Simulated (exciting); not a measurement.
# F K-edge absorption of ZnF2, all-electron BSE, part 3 of 3

How far do the exchange and direct terms reshape the F K edge of ZnF2?

exciting sodium; X-ray absorption, core-level Bethe-Salpeter equation, exchange and statically screened direct term, Tamm-Dancoff, all-electron LAPW+lo PBEsol.

So far. Step 6 (Exchange alone): Maxima (height): 4.9 eV (0.48), 7.5 eV (0.49), 10.6 eV (0.85), 14.4 eV (0.21) and 20.3 eV (0.23); 2 lower ones aren't listed. Against the independent-particle run the r.m.s. difference is 2 %. Step 7 (Direct term alone): Maxima (height): 0.9 eV (1.02), 4.4 eV (0.69), 5.5 eV (0.64), 7.6 eV (0.60) and 21.9 eV (0.18); 2 lower ones aren't listed. The spectrum differs from the singlet run by 2 % r.m.s.

## (8) Another input

In this try the input is made faulty on purpose, to show what that does.

Input file input.xml:

```
<input>
  <title>ZnF2</title>
  <structure speciespath="." autormt="false" epslat="1.0e-5">
    <crystal>
      <basevect>8.8907834695 0.0000000000 0.0000000000</basevect>
      <basevect>0.0000000000 8.8907834695 0.0000000000</basevect>
      <basevect>0.0000000000 0.0000000000 5.9220237283</basevect>
    </crystal>
    <species speciesfile="Zn.xml" rmt="2.138">
      <atom coord="0.5000000000 0.5000000000 0.5000000000"/>
      <atom coord="0.0000000000 0.0000000000 0.0000000000"/>
    </species>
    <species speciesfile="F.xml" rmt="1.550">
      <atom coord="0.8024000000 0.1976000000 0.5000000000"/>
      <atom coord="0.6976000000 0.6976000000 0.0000000000"/>
      <atom coord="0.1976000000 0.8024000000 0.5000000000"/>
      <atom coord="0.3024000000 0.3024000000 0.0000000000"/>
    </species>
  </structure>
  <groundstate do="skip" xctype="GGA_PBE_SOL" ngridk="3 3 5" rgkmax="7" gmaxvr="14" nempty="8" swidth="0.001" maxscl="100" epsengy="1e-5"/>
  <xs xstype="BSE" ngridk="3 3 5" ngridq="3 3 5" vkloff="0.097 0.273 0.493" rgkmax="7" nempty="29" gqmax="3" lmaxapwwf="5" lmaxemat="2" broad="0.01654" tevout="true">
    <energywindow intv="23.596 25.213" points="439"/>
    <screening screentype="full" nempty="8"/>
    <BSE xas="true" xasspecies="2" xasatom="1" xasedge="K" bsetype="singlet" nstlxas="1 25"/>
    <qpointset>
      <qpoint>0 0 0</qpoint>
    </qpointset>
    <plan>
      <doonly task="scrgeneigvec"/>
      <doonly task="scrwritepmat"/>
      <doonly task="screen"/>
      <doonly task="scrcoulint"/>
    </plan>
  </xs>
</input>
```

Input file input.xml for the last start (plan only):

```
  <plan>
    <doonly task="bse"/>
  </plan>
```

On the command line:

```
OMP_NUM_THREADS=1 mpirun -n 2 exciting
OMP_NUM_THREADS=2 exciting
```

Numbers of over 12 decimals in the logs are rounded to 6 here.

Log:

```text
| EXCITING SODIUM started for task scrgeneigvec ( 401)                         =
One-shot GS runs for BSE calculations
One-shot GS runs for k+qmt/2 grids
Info(xsgeneigvec): Generating eigenvectors for Q-point      1
Using screening GS parameters.
Info(xsgeneigvec): Generation of eigenvectors finished
| EXCITING SODIUM started for task scrwritepmat ( 420)                         =
Info(writepmatxs): Momentum matrix elements finished
Info(scrwritepmat): Momentum matrix elements for screening finished
| EXCITING SODIUM started for task screen ( 430)                               =
[...]
Info(setup_bse_block): Setting up RR part of hamiltonian
Info(setup_bse_block): Singlet spin state
Info(bse): Diagonalizing RR Hamiltonian (TDA)
Info(bse): Invoking Lapack routine ZHEEVR
      2250 eigen solutions found in the interval:
         i1=       1 i2=    2250
Info(bse): Writing excition energies and oscillator strengths to text file.
Info(makespectrum_dist): Making spectrum using formula for coupling with time reversed AR basis.
Info(makespectrum_dist): Using formalism for vanishing momentum transfer.
Info(writederived): Writing quantities derived from the macroscopic dielectric function.
Info(bselauncher): Spectrum finished for iqmt=  1
Info(bselauncher): All done for BSE type singlet
```

Wall time 8.1 min (2 MPI ranks of Arm Neoverse V1, shared host).

Wall time by task: scrgeneigvec 27 s, scrwritepmat 5.1 s, screen 93 s, scrcoulint 5.7 min, bse 12 s.

The input has a fault: far too few empty states in the screening. Against the singlet run the r.m.s. difference is 29 %. Moving the earlier curve by -0.6 eV leaves 11 %. The highest maximum lies at 0.4 eV (1.07), against 0.9 eV (1.00). The first bright state moves from -0.41 to -0.60 eV. Too few states underscreen, so the attraction is too strong.

```
E (eV)  first run  this run
  -4.0       0.02      0.03
  -3.0       0.03      0.05
  -2.0       0.06      0.10
  -1.0       0.16      0.35
   0.0       0.63      1.04
   1.0       0.98      0.76
   2.0       0.63      0.51
   3.0       0.45      0.44
   4.0       0.50      0.68
   5.0       0.60      0.59
   6.0       0.61      0.52
   7.0       0.55      0.51
   8.0       0.54      0.40
   9.0       0.32      0.25
  10.0       0.23      0.19
  11.0       0.16      0.13
  12.0       0.11      0.09
  13.0       0.10      0.09
  14.0       0.10      0.09
  15.0       0.12      0.12
  16.0       0.12      0.13
  17.0       0.16      0.15
  18.0       0.14      0.14
  19.0       0.18      0.16
  20.0       0.15      0.15
  21.0       0.16      0.16
  22.0       0.18      0.16
```

## (9) Coarser mesh

Changed against the first singlet run: k mesh from 3×3×5 to 2×2×3.

input.xml: that of step 8 with these lines changed.

```diff
@@ -20,5 +20,5 @@
   <groundstate do="skip" xctype="GGA_PBE_SOL" ngridk="3 3 5" rgkmax="7" gmaxvr="14" nempty="8" swidth="0.001" maxscl="100" epsengy="1e-5"/>
-  <xs xstype="BSE" ngridk="3 3 5" ngridq="3 3 5" vkloff="0.097 0.273 0.493" rgkmax="7" nempty="29" gqmax="3" lmaxapwwf="5" lmaxemat="2" broad="0.01654" tevout="true">
+  <xs xstype="BSE" ngridk="2 2 3" ngridq="2 2 3" vkloff="0.097 0.273 0.493" rgkmax="7" nempty="29" gqmax="3" lmaxapwwf="5" lmaxemat="2" broad="0.01654" tevout="true">
     <energywindow intv="23.596 25.213" points="439"/>
-    <screening screentype="full" nempty="8"/>
+    <screening screentype="full" nempty="51"/>
     <BSE xas="true" xasspecies="2" xasatom="1" xasedge="K" bsetype="singlet" nstlxas="1 25"/>
@@ -28,2 +28,4 @@
     <plan>
+      <doonly task="xsgeneigvec"/>
+      <doonly task="writepmatxs"/>
       <doonly task="scrgeneigvec"/>
@@ -32,2 +34,3 @@
       <doonly task="scrcoulint"/>
+      <doonly task="exccoulint"/>
     </plan>
```

Input file input.xml for the last start (plan only):

```
  <plan>
    <doonly task="bse"/>
  </plan>
```

Log:

```text
| EXCITING SODIUM started for task xsgeneigvec ( 301)                          =
One-shot GS runs for BSE calculations
One-shot GS runs for k+qmt/2 grids
Info(xsgeneigvec): Generating eigenvectors for Q-point      1
Info(xsgeneigvec): Generation of eigenvectors finished
| EXCITING SODIUM started for task writepmatxs ( 320)                          =
Info(writepmatxs): Momentum matrix elements finished
| EXCITING SODIUM started for task scrgeneigvec ( 401)                         =
One-shot GS runs for BSE calculations
One-shot GS runs for k+qmt/2 grids
[...]
Info(setup_bse_block): Setting up RR part of hamiltonian
Info(setup_bse_block): Singlet spin state
Info(bse): Diagonalizing RR Hamiltonian (TDA)
Info(bse): Invoking Lapack routine ZHEEVR
       600 eigen solutions found in the interval:
         i1=       1 i2=     600
Info(bse): Writing excition energies and oscillator strengths to text file.
Info(makespectrum_dist): Making spectrum using formula for coupling with time reversed AR basis.
Info(makespectrum_dist): Using formalism for vanishing momentum transfer.
Info(writederived): Writing quantities derived from the macroscopic dielectric function.
Info(bselauncher): Spectrum finished for iqmt=  1
Info(bselauncher): All done for BSE type singlet
```

It took 4 min on 2 MPI ranks.

These settings are cheaper. Against the singlet run the r.m.s. difference is 12 %. The highest maximum lies at 0.8 eV (0.89), against 0.9 eV (1.00). The first bright state moves from -0.41 to -0.37 eV. The lowest bare transition of this run lies at 1.14 eV, against 0.48. A coarse mesh samples few band energies, and it inflates the long-range part of the attraction.

```
E (eV)  first run  this run
  -4.0       0.02      0.02
  -3.0       0.03      0.04
  -2.0       0.06      0.06
  -1.0       0.16      0.18
   0.0       0.63      0.59
   1.0       0.98      0.83
   2.0       0.63      0.75
   3.0       0.45      0.41
   4.0       0.50      0.50
   5.0       0.60      0.64
   6.0       0.61      0.47
   7.0       0.55      0.60
   8.0       0.54      0.55
   9.0       0.32      0.34
  10.0       0.23      0.23
  11.0       0.16      0.13
  12.0       0.11      0.08
  13.0       0.10      0.12
  14.0       0.10      0.13
  15.0       0.12      0.10
  16.0       0.12      0.13
  17.0       0.16      0.13
  18.0       0.14      0.19
  19.0       0.18      0.16
  20.0       0.15      0.17
  21.0       0.16      0.12
  22.0       0.18      0.16
```

## (10) The levels of theory side by side

```
      level  curve passes 0.15 (eV)  highest maximum (eV)  its height
         IP                     2.2                  10.5        0.85
        RPA                     2.2                  10.6        0.85
direct only                    -1.1                   0.9        1.02
    singlet                    -1.0                   0.9        1.00
```

```
E (eV)    IP   RPA  direct only  singlet
  -4.0  0.01  0.01         0.02     0.02
  -3.0  0.01  0.01         0.04     0.03
  -2.0  0.01  0.01         0.06     0.06
  -1.0  0.02  0.02         0.17     0.16
   0.0  0.03  0.03         0.67     0.63
   1.0  0.06  0.06         0.99     0.98
   2.0  0.13  0.13         0.62     0.63
   3.0  0.24  0.24         0.45     0.45
   4.0  0.38  0.37         0.51     0.50
   5.0  0.48  0.48         0.60     0.60
   6.0  0.33  0.33         0.61     0.61
   7.0  0.42  0.41         0.55     0.55
   8.0  0.47  0.47         0.53     0.54
   9.0  0.53  0.52         0.31     0.32
  10.0  0.77  0.77         0.22     0.23
  11.0  0.82  0.83         0.16     0.16
  12.0  0.59  0.60         0.11     0.11
  13.0  0.33  0.34         0.10     0.10
  14.0  0.19  0.19         0.10     0.10
  15.0  0.18  0.18         0.12     0.12
  16.0  0.15  0.15         0.12     0.12
  17.0  0.14  0.14         0.16     0.16
  18.0  0.18  0.18         0.14     0.14
  19.0  0.18  0.18         0.18     0.18
  20.0  0.22  0.22         0.15     0.15
  21.0  0.20  0.20         0.16     0.16
  22.0  0.22  0.22         0.18     0.18
```

## (11) Results

- absorber and edge: F K, atom 3
- surroundings: nearest neighbours 1 Zn at 2.01 Å and 2 Zn at 2.05 Å (site symmetry m2m)
- first bright state: -0.41 eV from the Kohn–Sham onset, on this mesh
- highest maximum: 0.9 eV
- cost of the BSE run: 20 min on 2 MPI ranks of Arm Neoverse V1, shared host; the last task ran on as many threads

In words: Is a core exciton bound? Undecided on this mesh: the first bright state (over 5 % of the brightest) lies at -0.41 eV from the Kohn–Sham onset and at -0.89 eV from the lowest bare transition of its own mesh; weaker or dark states reach down to -1.03 eV. Exchange alone changes the independent-particle spectrum by 1.8 % r.m.s. Leaving exchange out of the full kernel changes the spectrum by 2 % r.m.s. With 45 k points the binding energies are rough, and fine structure above the first lines is partly noise of the mesh. Exchange and the short-range direct term aren't converged in the kernel cutoff. The zero comes from the unshifted 3×3×5 ground-state mesh; it is exact only where the band minimum lies on that mesh. The Kohn–Sham onset, 654 eV, is no photon energy: the scale needs a rigid shift. No quasiparticle correction widens the gap or stretches the bands. Vibrations and energy-dependent lifetimes are left out. The structure is a published determination, not relaxed.

[Banner, clock and machine lines of the logs are left out without a mark of their own.]

[Logs are printed without paths, hosts, clocks, repeated set-up lines and the standing remarks that a program may print on its own settings, such as how far it seeks lower states.]

[Hosts, paths, dates, database ids (printed as entryN), source tags and the programs' standing remarks are cut or masked in the printed files.]
